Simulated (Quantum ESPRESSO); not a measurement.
## LiCl: pressure against volume, fitted and tested on a withheld row

The database entry behind the starting cell differs from later determinations by our own check (0.1 to 0.3 % short, probably kX units), so it need not match the best structure at ambient conditions.

System: LiCl, 1 Li and 1 Cl in the cell, space group Fm-3m. From the study “Grüneisen parameters and expansion of LiCl (Fm-3m)”.

Method: DFT PBE+D3(BJ), scalar-relativistic, plane waves, GBRV ultrasoft pseudopotentials (Quantum ESPRESSO 7.5). Settings shared by all rows: cutoff 45 Ry, 8×8×8 k-mesh, fixed occupations, SCF threshold 1.00e-12 Ry. The supercell is 8.9 Å across at its narrowest and was not tested against a larger one: only its own wavevectors are exact, and acoustic branches between them, with the entropy at low temperature, can be off.

Each row is one run; the cell is scaled evenly and the fractional positions agree within 0.0002.

Computed values, one withheld (times on 4 MPI ranks of Arm Neoverse V1, shared host):

```
volume (Å³/atom)  pressure (GPa)   time
          15.474           1.218  3.2 s
          15.713           0.587  3.1 s
          15.952               ?  3.1 s
          16.192          -0.536  3.2 s
          16.431          -1.033  3.2 s
           16.75          -1.639  3.2 s
```

**Question.** Fit the rows given and predict the pressure at volume = 15.952 Å³/atom.

**Law.** The bulk modulus is B = −dP/d ln V, and it changes with volume, so the pressure is fitted as a parabola in u = ln(V/16.192). In symbols, P = c0 + c1 u + c2 u², with pressure in GPa.

**Fit.** Least squares on 5 rows gives c0 = -0.53611, c1 = -35.1452 and c2 = 77.2503.

```
volume (Å³/atom)          u  computed      fit  computed − fit
          15.474  -0.045356     1.218   1.2169          0.0011
          15.713  -0.030029     0.587   0.5889         -0.0019
          16.192          0    -0.536  -0.5361          0.0001
          16.431   0.014653    -1.033  -1.0345          0.0015
           16.75   0.033881    -1.639  -1.6382         -0.0008
```

At V = 16.192, where u = 0, the slope gives B = −dP/d ln V = 35.1 GPa. The fit crosses zero pressure at u = -0.0148, V = 15.95 Å³/atom.

**Prediction.** At volume = 15.952 Å³/atom, u = -0.014933, so the law predicts 0.0059 GPa. The computed value is 0.003 GPa, 0.0029 below the prediction. The row lies between fitted rows, so this is an interpolation. The miss is 2.3 times the rms residual of the fit, 0.0013.

[Logs are printed without paths, hosts, clocks, repeated set-up lines and the standing remarks that a program may print on its own settings, such as how far it seeks lower states.]

[Hosts, paths, dates, database ids (printed as entryN), source tags and the programs' standing remarks are cut or masked in the printed files.]

[A step with changed settings may run another functional than the one named; its input shows which.]
